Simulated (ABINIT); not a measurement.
An input for ABINIT 10.8.3 (Li2O (Fm-3m)):

```
acell 3*1.0 Angstrom
rprim 
  -0.000000000000 2.305000000000 2.305000000000
  2.305000000000 0.000000000000 2.305000000000
  2.305000000000 2.305000000000 -0.000000000000
ntypat 2
znucl 3 8
natom 3
typat 1 1 2
xred 
  0.250000000000 0.250000000000 0.250000000000
  0.750000000000 0.750000000000 0.750000000000
  0.000000000000 0.000000000000 0.000000000000
pp_dirpath "pseudos"
pseudos "Li.upf, O.upf"
ecut 36
ngkpt 4 4 4
nshiftk 1
shiftk 0 0 0
kptopt 1
chksymbreak 0
istwfk *1
occopt 1
irdwfk 1
optdriver 4
nband 24
gwcalctyp 27
ecutsigx 36
symsigma 0
nkptgw 8
kptgw 
  0.0000000000 0.0000000000 0.0000000000
  0.2500000000 0.0000000000 0.0000000000
  0.5000000000 0.0000000000 0.0000000000
  0.2500000000 0.2500000000 0.0000000000
  0.5000000000 0.2500000000 0.0000000000
  -0.2500000000 0.2500000000 0.0000000000
  0.5000000000 0.5000000000 0.0000000000
  -0.2500000000 0.5000000000 0.2500000000
bdgw 
  1 19
  1 19
  1 19
  1 19
  1 19
  1 19
  1 19
  1 19
ecuteps 4
irdscr 1
irdqps 1
indata_prefix "in"
outdata_prefix "out"
tmpdata_prefix "tmp"
```

```sh
OMP_NUM_THREADS=1 mpirun -n 4 abinit run.abi > log
```

How long will it take on 4 MPI ranks of Arm Neoverse N1, shared host, and how much memory?

It took 38 s; on shared hardware allow 19 s to 75 s. Peak host memory was 0.87 GiB.

[Paths, hosts, dates, memory and timing lines, banners, echoed tables and standing remarks are left out of the program output.]

[Logs are printed without paths, hosts, clocks, repeated set-up lines and the standing remarks that a program may print on its own settings, such as how far it seeks lower states.]

[Runs of the session that timed out or met a known fault of the program may be left out.]

[Hosts, paths, dates, database ids (printed as entryN), source tags and the programs' standing remarks are cut or masked in the printed files.]

[G0W0 gaps are taken among the corrected bands and points alone; a level outside them can change the order at an edge.]

[Where the unnamed code stands beside ABINIT at settings called matched, ABINIT's density can come from a denser mesh and the files from another edition; pairs whose starting gaps differed by over 0.03 eV were left out, so agreement reads better than it is.]
